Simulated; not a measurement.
## Charge state 0 of Ti_i (4-fold void) in TiO2 (Pbcn)

Aim: the structure, spin and electronic states of Ti_i (4-fold void) in TiO2 (Pbcn) with charge 0. The model is a cell of 96 host atoms with 1 Ti put in.

Main program and level: unnamed code; plane-wave PAW DFT, r2SCAN; relaxation and single points of a defect supercell.

## (1) Set-up

The cell holds 97 atoms: 33 Ti and 64 O. Its edges and angles: a = 9.092 Å, b = 11.028 Å, c = 9.789 Å, α = 90.0°, β = 90.0°, γ = 90.0°. It derives from TiO2 (space group Pbcn). Nearest the centre at fractional (0.312, 0.062, 0.378): Ti97 at 0.00 Å, O23 at 1.72 Å, O31 at 1.72 Å, O9 at 1.73 Å, Ti52 at 1.73 Å, O12 at 2.29 Å, O30 at 2.38 Å, O10 at 2.44 Å.

Screening for the image-charge correction: ε∞ = (8.12, 6.56, 7.66), ε0 = (96.87, 32.60, 88.33), computed on the host (DFPT, PBEsol, on the r2SCAN cell), and a cell off the functional's own equilibrium shifts the ionic part.

The cell's shortest repeat is 9.1 Å.

## (2) Geometry, r2SCAN

Each atom starts 0.05 Å or so off its site in a random direction. Forces are taken at one point at (¼, ¼, ¼).

q0.relax/input.yaml reads:

```yaml
crystal:
  lattice:
    - [9.09219236, 0.0, 0.0]
    - [0.0, 11.02767219, 0.0]
    - [0.0, 0.0, 9.78926936]
  atoms:
    - { symbol: Ti, position: [0.25, 0.33790918, 0.375] }
    - { symbol: Ti, position: [0.0, 0.41209082, 0.125] }
    - { symbol: Ti, position: [0.25, 0.16209082, 0.125] }
    - { symbol: Ti, position: [0.0, 0.08790918, 0.375] }
    - { symbol: O, position: [0.36443544, 0.30908056, 0.04041664] }
    - { symbol: O, position: [0.11443544, 0.44091944, 0.45958336] }
    - { symbol: O, position: [0.38556456, 0.44091944, 0.29041664] }
    - { symbol: O, position: [0.13556456, 0.30908056, 0.20958336] }
    - { symbol: O, position: [0.36443544, 0.19091944, 0.29041664] }
    - { symbol: O, position: [0.11443544, 0.05908056, 0.20958336] }
    - { symbol: O, position: [0.38556456, 0.05908056, 0.04041664] }
    - { symbol: O, position: [0.13556456, 0.19091944, 0.45958336] }
[... 2 atom lines left out ...]
    - { symbol: Ti, position: [0.25, 0.16209082, 0.625] }
[... 1 atom line left out ...]
    - { symbol: O, position: [0.36443544, 0.30908056, 0.54041664] }
[... 2 atom lines left out ...]
    - { symbol: O, position: [0.13556456, 0.30908056, 0.70958336] }
    - { symbol: O, position: [0.36443544, 0.19091944, 0.79041664] }
    - { symbol: O, position: [0.11443544, 0.05908056, 0.70958336] }
    - { symbol: O, position: [0.38556456, 0.05908056, 0.54041664] }
    - { symbol: O, position: [0.13556456, 0.19091944, 0.95958336] }
    - { symbol: Ti, position: [0.25, 0.83790918, 0.375] }
    - { symbol: Ti, position: [0.0, 0.91209082, 0.125] }
[... 2 atom lines left out ...]
    - { symbol: O, position: [0.36443544, 0.80908056, 0.04041664] }
    - { symbol: O, position: [0.11443544, 0.94091944, 0.45958336] }
    - { symbol: O, position: [0.38556456, 0.94091944, 0.29041664] }
    - { symbol: O, position: [0.13556456, 0.80908056, 0.20958336] }
    - { symbol: O, position: [0.36443544, 0.69091944, 0.29041664] }
[... 2 atom lines left out ...]
    - { symbol: O, position: [0.13556456, 0.69091944, 0.45958336] }
[... 1 atom line left out ...]
    - { symbol: Ti, position: [0.0, 0.91209082, 0.625] }
[... 2 atom lines left out ...]
    - { symbol: O, position: [0.36443544, 0.80908056, 0.54041664] }
    - { symbol: O, position: [0.11443544, 0.94091944, 0.95958336] }
    - { symbol: O, position: [0.38556456, 0.94091944, 0.79041664] }
    - { symbol: O, position: [0.13556456, 0.80908056, 0.70958336] }
[... 7 atom lines left out ...]
    - { symbol: Ti, position: [0.5, 0.08790918, 0.375] }
[... 3 atom lines left out ...]
    - { symbol: O, position: [0.63556456, 0.30908056, 0.20958336] }
    - { symbol: O, position: [0.86443544, 0.19091944, 0.29041664] }
    - { symbol: O, position: [0.61443544, 0.05908056, 0.20958336] }
[... 1 atom line left out ...]
    - { symbol: O, position: [0.63556456, 0.19091944, 0.45958336] }
[... 9 atom lines left out ...]
    - { symbol: O, position: [0.61443544, 0.05908056, 0.70958336] }
    - { symbol: O, position: [0.88556456, 0.05908056, 0.54041664] }
[... 1 atom line left out ...]
    - { symbol: Ti, position: [0.75, 0.83790918, 0.375] }
    - { symbol: Ti, position: [0.5, 0.91209082, 0.125] }
[... 3 atom lines left out ...]
    - { symbol: O, position: [0.61443544, 0.94091944, 0.45958336] }
    - { symbol: O, position: [0.88556456, 0.94091944, 0.29041664] }
    - { symbol: O, position: [0.63556456, 0.80908056, 0.20958336] }
[... 5 atom lines left out ...]
    - { symbol: Ti, position: [0.5, 0.91209082, 0.625] }
[... 10 atom lines left out ...]
    - { symbol: Ti, position: [0.312369, 0.062218, 0.378465] }
  host:
    repeats: [2, 2, 2]
    atoms:
      - { symbol: Ti, position: [0.5, 0.67581836, 0.75] }
      - { symbol: Ti, position: [0.0, 0.82418164, 0.25] }
      # ... 10 more atoms of the perfect host
basis:
  ecutwfc: 500
  xc_grid: 2
hamiltonian:
  xc: r2scan
  pseudopotentials: { kind: paw, paw: { folder: soft_1 } }
kpoints:
  mp_grid: { grid: [1, 1, 1], shift: [0.25, 0.25, 0.25] }
scf:
  occupations: { method: fixed }
  max_iter: 60
output:
  forces: true
  charged_corrections:
    epsilon: [8.12, 6.56, 7.66]
    static_epsilon: [96.87, 32.6, 88.33]
    defect_position: [0.312369, 0.062218, 0.378465]
relax:
  f_tol: 0.02
  max_steps: 80
  random_displacement: { amplitude: 0.05, seed: 9599 }
checkpoint:
  write: "../q0.relax.run"
  compress: false
  write_wavefunctions: true
  write_every: 100000
```

Launch:

```sh
$ dft run input.yaml --threads 5 --pin off --max-ram 37683MiB --backend cuda --events-out ev --progress --plain --runs-dir out
```

Numbers of over 12 decimals in the logs are rounded to 6 here.

The log of the run:

```text
[... repeated set-up lines and file paths are left out, and long positions are rounded to six places ...]
Engine: dft, x86_64-unknown-linux-gnu
Pseudopotentials: kind: paw
Pseudopotential: Ti, paw, valence charge 12, recommended cutoff 500 eV (meta_gga), soft_1/Ti.paw
Pseudopotential: O, paw, valence charge 6, recommended cutoff 500 eV (meta_gga), soft_1/O.paw
Functional definition: r2SCAN
  parameter k0 = 0.174
  parameter k1 = 0.065
  parameter a1 = 4.9479
  exchange = r2scan_x(k0 = k0, k1 = k1, a1 = a1)
  correlation = r2scan_c
device memory: the entry about to start is reckoned to put 6.1 GiB on a device that reports 73.5 GiB free
GPU FFT provider: cuFFT
GPU libraries: cuBLAS 13.8.2, cuFFT 12.4.0, cuSOLVER 12.3.4
Crystal: 97 atoms, lattice volume = 981.528 Å³
Basis set: ecut = 500 eV, 24899 PW (Γ), exchange–correlation on 144×162×144 points (8 copies of the dense FFT grid, shifted against one another)
Bands: 487, of which v1, the nominal top of the filled ones, is band 390 counted from 1 (389 counted from 0)
Symmetry: 1 space group operations
k-points: 1
Non-local potential: Ti, projectors of the file, l = 0: 3, l = 1: 2, l = 2: 3, l = 3: 1
Non-local potential: O, projectors of the file, l = 0: 2, l = 1: 2, l = 2: 1
PAW form: soft (Blöchl's): semilocal exchange-correlation on the pseudo side does not see the compensation charge
PAW frozen core: Ti, regenerated for the run's functional (the file was generated under x = pbe(κ = 0.804, μ = 0.219515), c = pbe(β = 0.066725))
PAW frozen core: O, regenerated for the run's functional (the file was generated under x = pbe(κ = 0.804, μ = 0.219515), c = pbe(β = 0.066725))
PAW one-centre angular grid: Ti, 590 points (default); XC on 160 Gauss nodes
PAW one-centre angular grid: O, 302 points (default); XC on 160 Gauss nodes
Initial density: superposition of atomic densities (chi_scale 0.1, normalization cell, long waves kept (reshape's long-wave potential 0.52 eV rms))
Initial wavefunctions: pseudopotential atomic-orbital guess
GPU buffer pool allocated for 419904 grid points (all kernels)
GPU transforms: local potential and band sums: pruned to the plane-wave sphere, on 72×81×72
Functional: x = r2scan, c = r2scan; τ floored in thin density (d = 2e-4 eV/Å³)
SCF iter   1: F=—  HF=-119194.592501 eV  |F-HF|=—  |Δ(HF+E_count)|=         —  Δρ=1.12e-1  dr2=2.69e2  dr2_τ=1.38e1  ethr=3.10e-3  ⟨swp⟩=4.0  Hψ=1318  notcnv=0  defer=95
preconditioner: auto → Resta (q_TF=auto, 2.626 Å⁻¹)  ε∞=7.3  [insulator: Δε(μ)=0.078 eV  Ē_g=10.754 eV  n_scr=286 (ndim 8)  ℏωp=26.9 eV  f_vac=0.000  ε∞_Penn≈7.3]
SCF iter   2: F=—  HF=-119181.228632 eV  |F-HF|=—  |Δ(HF+E_count)|=    1.34e1  Δρ=7.14e-2  dr2=6.21e1  dr2_τ=7.61e0  ethr=3.10e-3  ⟨swp⟩=3.0  Hψ=1162  notcnv=0  defer=89
SCF iter   3: F=—  HF=-119176.895604 eV  |F-HF|=—  |Δ(HF+E_count)|=    4.33e0  Δρ=4.11e-2  dr2=2.20e1  dr2_τ=9.18e-1  ethr=3.10e-3  ⟨swp⟩=3.0  Hψ=920  notcnv=0  defer=90
SCF iter   4: F=—  HF=-119177.540045 eV  |F-HF|=—  |Δ(HF+E_count)|=   6.44e-1  Δρ=3.15e-2  dr2=1.28e1  dr2_τ=9.65e-1  ethr=2.82e-3  ⟨swp⟩=2.0  Hψ=896  notcnv=0  defer=93
SCF iter   5: F=—  HF=-119176.789571 eV  |F-HF|=—  |Δ(HF+E_count)|=   7.50e-1  Δρ=1.72e-2  dr2=4.07e0  dr2_τ=1.40e-1  ethr=1.64e-3  ⟨swp⟩=3.0  Hψ=760  notcnv=0  defer=94
SCF iter   6: F=—  HF=-119176.559629 eV  |F-HF|=—  |Δ(HF+E_count)|=   2.30e-1  Δρ=9.20e-3  dr2=1.18e0  dr2_τ=7.50e-2  ethr=5.21e-4  ⟨swp⟩=3.0  Hψ=895  notcnv=0  defer=92
SCF iter   7: F=—  HF=-119176.433902 eV  |F-HF|=—  |Δ(HF+E_count)|=   1.26e-1  Δρ=3.37e-3  dr2=1.66e-1  dr2_τ=7.21e-3  ethr=1.51e-4  ⟨swp⟩=4.0  Hψ=801  notcnv=0  defer=93
SCF iter   8: F=—  HF=-119176.428620 eV  |F-HF|=—  |Δ(HF+E_count)|=   5.28e-3  Δρ=1.81e-3  dr2=5.05e-2  dr2_τ=2.73e-3  ethr=2.13e-5  ⟨swp⟩=2.0  Hψ=881  notcnv=0  defer=95
SCF iter   9: F=—  HF=-119176.430042 eV  |F-HF|=—  |Δ(HF+E_count)|=   1.42e-3  Δρ=8.60e-4  dr2=1.21e-2  dr2_τ=4.17e-4  ethr=6.48e-6  ⟨swp⟩=4.0  Hψ=660  notcnv=0  defer=95
SCF iter  10: F=—  HF=-119176.433756 eV  |F-HF|=—  |Δ(HF+E_count)|=   3.71e-3  Δρ=4.20e-4  dr2=2.36e-3  dr2_τ=1.42e-4  ethr=1.55e-6  ⟨swp⟩=3.0  Hψ=757  notcnv=0  defer=95
SCF iter  11: F=—  HF=-119176.432543 eV  |F-HF|=—  |Δ(HF+E_count)|=   1.21e-3  Δρ=1.74e-4  dr2=4.16e-4  dr2_τ=2.58e-5  ethr=3.03e-7  ⟨swp⟩=3.0  Hψ=859  notcnv=0  defer=95
SCF iter  12: F=—  HF=-119176.432543 eV  |F-HF|=—  |Δ(HF+E_count)|=   5.15e-7  Δρ=8.70e-5  dr2=8.78e-5  dr2_τ=7.81e-6  ethr=5.33e-8  ⟨swp⟩=3.0  Hψ=591  notcnv=0  defer=95
SCF iter  13: F=—  HF=-119176.432540 eV  |F-HF|=—  |Δ(HF+E_count)|=   2.91e-6  Δρ=3.45e-5  dr2=1.10e-5  dr2_τ=9.88e-7  ethr=1.13e-8  ⟨swp⟩=3.0  Hψ=755  notcnv=0  defer=95
SCF iter  14: F=-119176.432541 eV  HF=-119176.432541 eV  |F-HF|=3.17e-7  |Δ(HF+E_count)|=   9.58e-7  Δρ=1.49e-5  dr2=1.72e-6  dr2_τ=1.68e-7  ethr=1.28e-9  ⟨swp⟩=4.0  Hψ=1242  notcnv=0
SCF 1 converged in 14 iterations: F = -119176.432541 eV  dr2 = 1.72e-6
  greatest PAW one-centre occupation: 1.004 electrons in one spin orbital (limit 2), on the Ti atom at site 96 (counted from 0), in its partial waves of l = 1
relax step   1: F+E_penalty+E_count = -119176.43254066 eV  Δ(F+E_penalty+E_count) = +0.000e0 eV  max|allowed force component| = 1.849e1 eV/Å  Δτ_max = 0.0000 Å  (14 SCF iters, dr2 threshold 1.00e-5 eV, accepted)
[... the SCF cycles and remarks between the steps are left out from here to the last step ...]
relax step   2: F+E_penalty+E_count = -119183.19620344 eV  Δ(F+E_penalty+E_count) = -6.764e0 eV  max|allowed force component| = 1.316e1 eV/Å  Δτ_max = 0.1387 Å  (10 SCF iters, dr2 threshold 1.00e-4 eV, accepted)
relax step   3: F+E_penalty+E_count = -119185.89525070 eV  Δ(F+E_penalty+E_count) = -2.699e0 eV  max|allowed force component| = 4.026e0 eV/Å  Δτ_max = 0.1947 Å  (11 SCF iters, dr2 threshold 1.00e-4 eV, accepted)
relax step   4: F+E_penalty+E_count = -119187.02574747 eV  Δ(F+E_penalty+E_count) = -1.130e0 eV  max|allowed force component| = 5.307e-1 eV/Å  Δτ_max = 0.2000 Å  (11 SCF iters, dr2 threshold 1.00e-4 eV, accepted)
relax step   5: F+E_penalty+E_count = -119187.07264354 eV  Δ(F+E_penalty+E_count) = -4.690e-2 eV  max|allowed force component| = 3.515e-1 eV/Å  Δτ_max = 0.0558 Å  (9 SCF iters, dr2 threshold 1.76e-5 eV, accepted)
relax step   6: F+E_penalty+E_count = -119187.12584068 eV  Δ(F+E_penalty+E_count) = -5.320e-2 eV  max|allowed force component| = 1.322e-1 eV/Å  Δτ_max = 0.0232 Å  (9 SCF iters, dr2 threshold 7.72e-6 eV, accepted)
relax step   7: F+E_penalty+E_count = -119187.13264467 eV  Δ(F+E_penalty+E_count) = -6.804e-3 eV  max|allowed force component| = 2.916e-2 eV/Å  Δτ_max = 0.0080 Å  (7 SCF iters, dr2 threshold 2.47e-6 eV, accepted)
SCF iter   1: F=—  HF=-119187.125319 eV  |F-HF|=—  |Δ(HF+E_count)|=         —  Δρ=1.86e-4  dr2=3.15e-4  dr2_τ=2.90e-3  ethr=3.81e-7  ⟨swp⟩=5.0  Hψ=929  notcnv=0  defer=95
SCF iter   2: F=—  HF=-119187.126024 eV  |F-HF|=—  |Δ(HF+E_count)|=   7.05e-4  Δρ=1.07e-4  dr2=9.86e-5  dr2_τ=9.11e-6  ethr=4.04e-8  ⟨swp⟩=4.0  Hψ=912  notcnv=0  defer=77
SCF iter   3: F=—  HF=-119187.133157 eV  |F-HF|=—  |Δ(HF+E_count)|=   7.13e-3  Δρ=7.58e-5  dr2=8.28e-5  dr2_τ=4.32e-6  ethr=1.26e-8  ⟨swp⟩=4.0  Hψ=772  notcnv=0  defer=77
SCF iter   4: F=—  HF=-119187.133153 eV  |F-HF|=—  |Δ(HF+E_count)|=   3.71e-6  Δρ=4.17e-5  dr2=2.97e-5  dr2_τ=1.60e-6  ethr=1.06e-8  ⟨swp⟩=4.0  Hψ=687  notcnv=0  defer=77
SCF iter   5: F=—  HF=-119187.133152 eV  |F-HF|=—  |Δ(HF+E_count)|=   1.41e-6  Δρ=1.35e-5  dr2=1.97e-6  dr2_τ=1.82e-7  ethr=3.81e-9  ⟨swp⟩=4.0  Hψ=775  notcnv=0  defer=77
SCF iter   6: F=—  HF=-119187.133152 eV  |F-HF|=—  |Δ(HF+E_count)|=   1.41e-7  Δρ=7.81e-6  dr2=4.43e-7  dr2_τ=4.12e-8  ethr=2.52e-10  ⟨swp⟩=4.0  Hψ=772  notcnv=0  defer=77
SCF iter   7: F=—  HF=-119187.133152 eV  |F-HF|=—  |Δ(HF+E_count)|=   9.43e-8  Δρ=4.38e-6  dr2=2.10e-7  dr2_τ=1.60e-8  ethr=5.69e-11  ⟨swp⟩=3.0  Hψ=771  notcnv=0  defer=77
SCF iter   8: F=-119187.133152 eV  HF=-119187.133152 eV  |F-HF|=5.90e-8  |Δ(HF+E_count)|=   1.33e-8  Δρ=2.10e-6  dr2=7.58e-8  dr2_τ=4.08e-9  ethr=1.28e-11  ⟨swp⟩=6.0  Hψ=1425  notcnv=0
SCF 8 converged in 8 iterations: F = -119187.133152 eV  dr2 = 7.58e-8
relax step   8: F+E_penalty+E_count = -119187.13315204 eV  Δ(F+E_penalty+E_count) = -5.074e-4 eV  max|allowed force component| = 1.519e-2 eV/Å  Δτ_max = 0.0020 Å  (8 SCF iters, accepted)
NSCF: frozen V_eff on 1 k-points
the band table was solved once a step of the walk had ended and its energy, with any forces and stress, was formed, with the checks that follow a solve (2353 applications of the Hamiltonian). They found nothing against the state; [...]
iter 1 solved again at ethr=9.83e-12 eV; its pass at ethr=3.10e-3 eV (dr2=7.67e-8 eV) is discarded
SCF iter   1: F=—  HF=-119187.133152 eV  |F-HF|=—  |Δ(HF+E_count)|=         —  Δρ=2.10e-6  dr2=7.61e-8  dr2_τ=4.09e-9  ethr=9.83e-12  ⟨swp⟩=2.0  Hψ=1744  notcnv=0
SCF iter   2: F=—  HF=-119187.133152 eV  |F-HF|=—  |Δ(HF+E_count)|=   5.33e-9  Δρ=2.45e-6  dr2=1.19e-7  dr2_τ=5.38e-9  ethr=9.75e-12  ⟨swp⟩=6.0  Hψ=1419  notcnv=0
SCF iter   3: F=-119187.133152 eV  HF=-119187.133152 eV  |F-HF|=8.73e-11  |Δ(HF+E_count)|=   7.25e-9  Δρ=6.91e-7  dr2=5.39e-9  dr2_τ=2.92e-10  ethr=9.75e-12  ⟨swp⟩=2.0  Hψ=1429  notcnv=0
SCF 9 converged in 3 iterations: F = -119187.133152 eV  dr2 = 5.39e-9
NSCF: frozen V_eff on 1 k-points
the band table was solved once a step of the walk had ended and its energy, with any forces and stress, was formed, with the checks that follow a solve (1834 applications of the Hamiltonian). They found nothing against the state; [...]
SCF converged after 3 iterations
Free energy (F): -119187.133152 eV
Harris-Foulkes:  -119187.133152 eV  (|F-HF|=8.73e-11)
Internal energy: -119187.133152 eV  (E = F + TS)
E sigma→0 (E₀):  -119187.133152 eV
Fermi energy:    11.960342 eV
--- Per-component energies (eV) ---
  E_band       = -6793.690617
  E_kinetic    = 20121.325401
  E_local      = -50191.634308  (includes V_loc(G=0)·N_el)
  E_nonlocal   = 5165.712495
  E_hartree    = 18972.044764
  E_xc         = -8310.444299
  E_vxc        = -11939.420214  (∫ρ·V_xc dr)
  E_paw        = -45132.554373  (= ΣΔE_a)
  E_vpaw       = -8656.218745  (= ΣTr[D̂ρ^β])
  E_aug_tail   = 0.016613  (compensation charges beyond the density's cutoff)
  E_vtau       = 762.438248  (kinetic-family band-sum trace: ∫τ·v_τ [+ j·A + Jᵃ·Aᵃ] dr)
  E_ewald      = -59801.191151
  E_core_change = -10.408292  (= ΣΔE_core)
  E_smearing   = -0.000000  (= −TS)
  E_closure    = -0.000000  (closes the sum)
  Σ components = -119187.133152   (vs F -119187.133152, Δ=0.00e0)
--- Forces (eV/Å), atoms counted from 1 ---
  atom   1  Ti     0.00272168     0.01102487    -0.00738044
  atom   2  Ti    -0.00855156     0.00238094    -0.01431553
  [... 6 atoms left out ...]
  atom   9  O      0.00108898     0.00298256     0.00221756
  atom  10  O     -0.00282167    -0.00522295     0.00412534
  [... 1 atom left out ...]
  atom  12  O     -0.00264867     0.00063719    -0.00067538
  [... 2 atoms left out ...]
  atom  15  Ti     0.00655499     0.00201578     0.00624956
  [... 7 atoms left out ...]
  atom  23  O     -0.00000485    -0.00121470    -0.00428592
  [... 1 atom left out ...]
  atom  25  Ti     0.00391513     0.00374327     0.00310096
  [... 4 atoms left out ...]
  atom  30  O      0.00074429    -0.00643246    -0.00190544
  atom  31  O     -0.00120887    -0.00427312     0.00169007
  [... 20 atoms left out ...]
  atom  52  Ti     0.00382165    -0.00061948     0.00585767
  [... 44 atoms left out ...]
  atom  97  Ti     0.00028852     0.01291846     0.00331595
  max |Σ_I F_I| component: 2.72e-3 eV/Å
--- Band table (eV) ---
  k-point 0: bands = ["-49.6707", "-49.6443", "-49.6406", "-49.6374", [... 479 left out ...] "14.0043", "14.0747", "14.4175", "14.6053"]
--- Relaxed structure (8 steps of the walk, 8 accepted, 0 SCFs on fresh bases) ---
  F+E_penalty+E_count = -119187.13315204 eV   max|allowed force component| = 1.519e-2 eV/Å
  atoms:
    - { symbol: Ti, position: [0.250695, 0.339707, 0.375008] }
    - { symbol: Ti, position: [0.002510, 0.413900, 0.125787] }
    [... 6 atoms left out ...]
    - { symbol: O, position: [0.366722, 0.188650, 0.292846] }
    - { symbol: O, position: [0.117669, 0.061481, 0.213423] }
    [... 1 atom left out ...]
    - { symbol: O, position: [0.134124, 0.188923, 0.457398] }
    [... 2 atoms left out ...]
    - { symbol: Ti, position: [0.247877, 0.171272, 0.634269] }
    [... 7 atoms left out ...]
    - { symbol: O, position: [0.383217, 0.061962, 0.536918] }
    [... 1 atom left out ...]
    - { symbol: Ti, position: [0.249607, 0.814797, 0.375044] }
    [... 4 atoms left out ...]
    - { symbol: O, position: [0.112673, 0.940738, 0.460660] }
    - { symbol: O, position: [0.387526, 0.941064, 0.288174] }
    [... 20 atoms left out ...]
    - { symbol: Ti, position: [0.528585, 0.082625, 0.370973] }
    [... 44 atoms left out ...]
    - { symbol: Ti, position: [0.250359, 0.054017, 0.375016] }
```

The job ended after 16 s (1 × NVIDIA H100 80GB HBM3 with 5 threads of AMD EPYC 7R13 (Zen 3), shared host; peak memory 2.1 GiB; 26 s of CPU time).

Step by step:

| step | energy less that of the first step (eV) | largest force component (eV/Å) |
| --- | --- | --- |
| 1 | 0.0000 | 18.4868 |
| 2 | -6.7637 | 13.1632 |
| 3 | -9.4627 | 4.0260 |
| 4 | -10.5932 | 0.5307 |
| 5 | -10.6401 | 0.3515 |
| 6 | -10.6933 | 0.1322 |
| 7 | -10.7001 | 0.0292 |
| 8 | -10.7006 | 0.0152 |

The atoms that moved most (Å, from the sites as typed, ahead of the random displacement):

| atom | dx | dy | dz | length |
| --- | --- | --- | --- | --- |
| Ti97 | -0.563 | -0.092 | -0.034 | 0.571 |
| Ti52 | 0.261 | -0.060 | -0.040 | 0.271 |
| Ti4 | -0.252 | -0.061 | 0.047 | 0.263 |
| Ti25 | -0.002 | -0.256 | 0.000 | 0.256 |
| Ti3 | 0.035 | 0.102 | -0.092 | 0.141 |
| Ti15 | -0.018 | 0.100 | 0.090 | 0.136 |
| O58 | 0.078 | -0.014 | -0.058 | 0.098 |
| Ti63 | -0.034 | 0.058 | 0.067 | 0.095 |

The largest force component ends at 0.0152 eV/Å, within the tolerance of 0.02 eV/Å. The energy fell by 10.70 eV, counted from the randomly displaced start.

Neighbours of Ti97 at the end:

| atom | distance (Å) |
| --- | --- |
| O31 | 1.957 |
| O30 | 1.957 |
| O10 | 1.991 |
| O9 | 1.993 |
| O23 | 1.995 |
| O12 | 1.995 |
| Ti4 | 2.549 |
| Ti52 | 2.550 |

[end of part 1 of 2]

[Logs are printed without paths, hosts, clocks, repeated set-up lines and the standing remarks that a program may print on its own settings, such as how far it seeks lower states.]

[Hosts, paths, dates, database ids (printed as entryN), source tags and the programs' standing remarks are cut or masked in the printed files.]

[A defect's name tells the site on which it was built; relaxed atoms can leave that site.]

[For some hosts the program warned that the k-mesh of the response run may be too coarse for force constants and the static dielectric constant; such warnings are not shown here.]
